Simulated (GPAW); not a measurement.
# O K ELNES/XANES of LiTiO2 (R3m) from DFT, part 2 of 2

Aim: the dependence of the O K near-edge features of LiTiO2 (R3m) on volume.

GPAW 26.7.0; X-ray absorption from dipole matrix elements to empty bands, plane-wave PAW LDA.

So far. Step 6 (Spectrum with XCH, O atom 2): The scaled spectrum changes by 18 % r.m.s. A shift of +0.2 eV leaves 11 %. Another feature, at 3.1 eV (1.93), becomes the highest below 16 eV; the one at 11.0 eV (2.06) is now at 11.4 eV (1.91). Step 8 (Spectrum with XCH, O atom 2): Against the first run the r.m.s. difference is 9 %. The highest intensity below 16 eV goes from 11.0 eV (2.06) to 10.8 eV (2.14).

## Step 10: Spectrum with XCH, O atom 2

Changed against the first core-hole run: volume scale from 1 to 1.09.

File xas.py:

```python
import numpy as np
from ase import Atoms
from ase.parallel import parprint, paropen
from gpaw import GPAW, PW, FermiDirac, Mixer, MixerDif, setup_paths
from gpaw.test import gen
setup_paths.insert(0, '.')
gen('O', name='fch1s', xcname='LDA', corehole=(1, 0, 1), write_xml=True)
from gpaw.mpi import world
world.barrier()

atoms = Atoms('Ti4O8Li4',
    cell=[[-6.00489321, 0, 0],
     [3.00244661, -5.20039007, 0],
     [3.00244661, -1.73346336, 5.37839201]],
    scaled_positions=[[0.001256, 0.998744, 0.003768],
     [0.501256, 0.498744, 0.003768],
     [0.501256, 0.998744, 0.003768],
     [0.001256, 0.498744, 0.003768],
     [0.411449, 0.588551, 0.234347],
     [0.911449, 0.088551, 0.234347],
     [0.911449, 0.588551, 0.234347],
     [0.411449, 0.088551, 0.234347],
     [0.592647, 0.407353, 0.777941],
     [0.092647, 0.907353, 0.777941],
     [0.092647, 0.407353, 0.777941],
     [0.592647, 0.907353, 0.777941],
     [0.827982, 0.172018, 0.483946],
     [0.327982, 0.672018, 0.483946],
     [0.327982, 0.172018, 0.483946],
     [0.827982, 0.672018, 0.483946]],
    pbc=True)
atoms.calc = calc = GPAW(legacy_gpaw=True, mode=PW(500), xc='LDA', setups={4: 'fch1s'},
    kpts={'size': (4, 4, 4), 'gamma': True}, occupations=FermiDirac(0.1),
    charge=-1, mixer=Mixer(0.1, 5, 50), maxiter=150,
    convergence={'density': 0.0001}, txt='scf.txt')
energy = atoms.get_potential_energy() + calc.get_reference_energy()
ef = calc.get_fermi_level()
out = dict(energy=energy, fermi=ef, forces=atoms.get_forces().tolist())
parprint(f'all-electron energy {energy:.4f} eV, Fermi level {ef:.4f} eV')
ev = np.array([[calc.get_eigenvalues(k, s) for k in range(len(calc.get_ibz_k_points()))] for s in range(calc.get_number_of_spins())])
out['homo'], out['lumo'], out['counts'] = ev[ev < ef].max(), ev[ev > ef].min(), sorted(set((ev < ef).sum((0, 2)).tolist()))
out['filled'] = (ev[:, 0] < ef).sum(1).tolist()

from ase.units import Ha
from gpaw.xas import dipole_matrix_elements
nb = int(calc.get_number_of_electrons() / 2) + 123
top, nb = nb, nb + 8 + nb // 12
nscf = calc.fixed_density(kpts={'size': (5, 5, 5), 'gamma': True}, nbands=nb,
    convergence={'bands': top, 'eigenstates': 1e-5}, maxiter=60, txt='nscf.txt')
cell = atoms.cell.array
ops = [cell.T @ U.T @ np.linalg.inv(cell.T) for U in nscf.wfs.kd.symmetry.op_scc]
E = np.arange(-6, 34, 0.1)
fwhm = np.interp(E, [4, 25], [0.9, 3.5])
Y, X, zero, highest = 0, 0, 1e9, 1e9
for spin in range(nscf.get_number_of_spins()):
    wfs = nscf.wfs
    A = dipole_matrix_elements(wfs.setups[4])
    eps = np.zeros((wfs.kd.nibzkpts, nb))
    d = np.zeros((3, A.shape[1], wfs.kd.nibzkpts, nb), complex)
    for kpt in wfs.kpt_u:
        if kpt.s == spin and 4 in kpt.P_ani:
            eps[kpt.k] = kpt.eps_n * Ha
            d[:, :, kpt.k] = (kpt.weight * wfs.nspins / 2) ** 0.5 * np.inner(A, kpt.P_ani[4])
    world.sum(eps)
    world.sum(d)
    T = np.einsum('amkn,bmkn->abkn', d, d.conj()).real
    T = sum(np.einsum('ai,ijkn,bj->abkn', R, T, R) for R in ops) / len(ops)
    empty = eps > ef
    zero, highest = min(zero, eps[empty].min()), min(highest, eps[:, top - 1].min())
    lines = [(eps, T, empty)] if spin == 0 else lines + [(eps, T, empty)]
for eps, T, empty in lines:
    f = np.einsum('aakn->akn', T).reshape(3, -1)
    x = eps.ravel() - zero
    w = np.interp(x, E, fwhm) / 2.35482
    g = np.exp(-0.5 * ((E[:, None] - x) / w) ** 2) / (w * (2 * np.pi) ** 0.5)
    Y = Y + (f * empty.ravel()) @ g.T
    X = X + (f * ~empty.ravel()) @ g.T
out.update(E=E.round(2).tolist(), xas=Y.tolist(), xes=X.tolist(), zero=zero, valid=highest - zero, nk=len(eps), nb=nb)
for i in range(0, len(E), 10):
    parprint(f'{E[i]:7.2f}', *(f'{v:10.3e}' for v in Y[:, i]))
import json
with paropen('out.json', 'w') as f:
    json.dump(out, f)
```

Started as:

```
OMP_NUM_THREADS=1 mpirun -n 2 gpaw python xas.py
```

It took 16 min on 2 MPI ranks of Arm Neoverse V1, shared host; peak memory 1.1 GiB; 32 min of CPU time.

```
E (eV)  first run  this run
  -2.0       0.00      0.00
  -1.0       0.01      0.01
   0.0       0.55      0.62
   1.0       1.13      1.20
   2.0       1.01      1.41
   3.0       1.91      1.26
   4.0       0.58      0.74
   5.0       1.65      1.64
   6.0       0.71      0.79
   7.0       1.12      1.46
   8.0       1.41      1.27
   9.0       1.35      1.50
  10.0       1.65      2.16
  11.0       2.06      2.01
  12.0       1.63      1.07
  13.0       1.00      0.46
  14.0       0.43      0.25
  15.0       0.22      0.25
  16.0       0.23      0.41
  17.0       0.38      0.49
  18.0       0.47      0.43
  19.0       0.44      0.42
  20.0       0.43      0.48
  21.0       0.48      0.56
  22.0       0.54      0.60
  23.0       0.57      0.62
  24.0       0.58      0.65
  25.0       0.59      0.72
  26.0       0.64      0.92
  27.0       0.76      1.25
  28.0       1.03      1.58
  29.0       1.38      1.74
  30.0       1.65      1.66
  31.0       1.70      1.42
  32.0       1.56      1.11
```

Against the first run the r.m.s. difference is 26 %. A shift of -0.4 eV leaves 14 %. The highest intensity below 16 eV goes from 11.0 eV (2.06) to 10.4 eV (2.30).

The photon energy of the zero moves by -0.23 eV.

## Step 11: The volumes side by side

```
volume  nearest distance (Å)  shift of the zero (eV)  maximum 1 (eV above own zero)  maximum 2 (eV above own zero)  maximum 3 (eV above own zero)  maximum 4 (eV above own zero)
  0.94                 2.029                   +0.16                            3.1                            5.3                            8.1                           11.4
     1                 2.071                   +0.00                            2.9                            5.1                            7.7                           11.0
  1.03                 2.092                   -0.08                            2.7                            5.0                            7.5                           10.8
  1.09                 2.131                   -0.23                            2.5                            4.8                            7.2                           10.4
```

The curves, each shifted by its zero's change so that they share one photon-energy axis, counted from the zero at V × 1:

```
E (eV)  V × 0.94  V × 1  V × 1.03  V × 1.09
  -2.0      0.00   0.00      0.00      0.00
  -1.0      0.00   0.01      0.01      0.03
   0.0      0.36   0.55      0.66      0.89
   1.0      1.10   1.13      1.14      1.17
   2.0      1.00   1.01      1.17      1.79
   3.0      1.68   1.91      1.60      0.78
   4.0      0.96   0.58      0.65      1.06
   5.0      1.25   1.65      1.65      1.38
   6.0      1.08   0.71      0.70      0.90
   7.0      0.70   1.12      1.32      1.48
   8.0      1.39   1.41      1.33      1.27
   9.0      1.34   1.35      1.40      1.62
  10.0      1.44   1.65      1.85      2.27
  11.0      1.77   2.06      2.09      1.79
  12.0      1.83   1.63      1.43      0.88
  13.0      1.41   1.00      0.73      0.38
  14.0      0.91   0.43      0.31      0.23
  15.0      0.39   0.22      0.21      0.28
  16.0      0.20   0.23      0.30      0.44
  17.0      0.23   0.38      0.45      0.48
  18.0      0.38   0.47      0.47      0.42
  19.0      0.46   0.44      0.42      0.43
  20.0      0.43   0.43      0.44      0.50
  21.0      0.43   0.48      0.51      0.57
  22.0      0.48   0.54      0.57      0.61
  23.0      0.53   0.57      0.59      0.63
  24.0      0.55   0.58      0.60      0.66
  25.0      0.56   0.59      0.62      0.75
  26.0      0.57   0.64      0.71      0.98
  27.0      0.60   0.76      0.92      1.33
  28.0      0.69   1.03      1.26      1.64
  29.0      0.91   1.38      1.58      1.74
  30.0      1.24   1.65      1.72      1.62
  31.0      1.55   1.70      1.64      1.35
  32.0      1.67   1.56      1.41      1.03
```

## Step 12: What came out

```
absorber and edge                               : O K, atom 2 of the ground-state input (counted from 1)
surroundings                                    : 3 Ti at 2.07 Å and 3 Li at 2.13 Å (octahedral, site symmetry 3m)
highest intensity below 16 eV                   : 11.0 eV above the zero, height 2.06
photon energy of the zero, with the added terms : 526.2 eV (raw 535.0 eV; LDA puts this hole about 4 eV below PBE, itself good to a few eV)
```

From V × 0.94 to V × 1.09 the nearest distance grows by 0.103 Å and the zero moves by -0.39 eV. Above their own zero, the maxima move from 3.1 to 2.5 eV, from 5.3 to 4.8 eV, from 8.1 to 7.2 eV and from 11.4 to 10.4 eV. The O K edge of atom 2, with 3 Ti at 2.07 Å and 3 Li at 2.13 Å (octahedral, site symmetry 3m), has its highest intensity of the first 16 eV at 11.0 eV above the zero, near 537 eV in photon energy (LDA puts this hole about 4 eV below PBE, itself good to a few eV), 2.1 times the mean level of the first 20 eV (Gaussian full width 0.9 eV up to 4 eV, rising linearly to 3.5 eV at 25 eV). At the O K edge of atom 2 polarisation matters most near 1.7 eV, where the curves differ by 0.9 on this scale. The primitive cell holds an odd number of electrons, so a spin-paired run has to come out metallic; that is right for a metal, but some such compounds are magnetic or distorted insulators. The crystal has 2 inequivalent O sites and not all are shown here, while a measurement adds them all. The holes are only 5.8 Å apart, so the shape is probably not converged with cell size; no larger cell was run here. The mesh is coarse (0.26 Å⁻¹ between points), so small maxima may be mesh ripples. The structure is a computed Materials Project entry and may be a hypothetical form.

[Logs are printed without paths, hosts, clocks, repeated set-up lines and the standing remarks that a program may print on its own settings, such as how far it seeks lower states.]

[Hosts, paths, dates, database ids (printed as entryN), source tags and the programs' standing remarks are cut or masked in the printed files.]

[Lists of maxima count a maximum above −3 eV only where it reaches 4 % of the highest in the window and stands out from its surroundings by 2 % of it (1.5 % where it reaches 55 %); shoulders and weaker maxima are passed over, and of the rest the first, up to two pre-edge ones and the few strongest are named.]
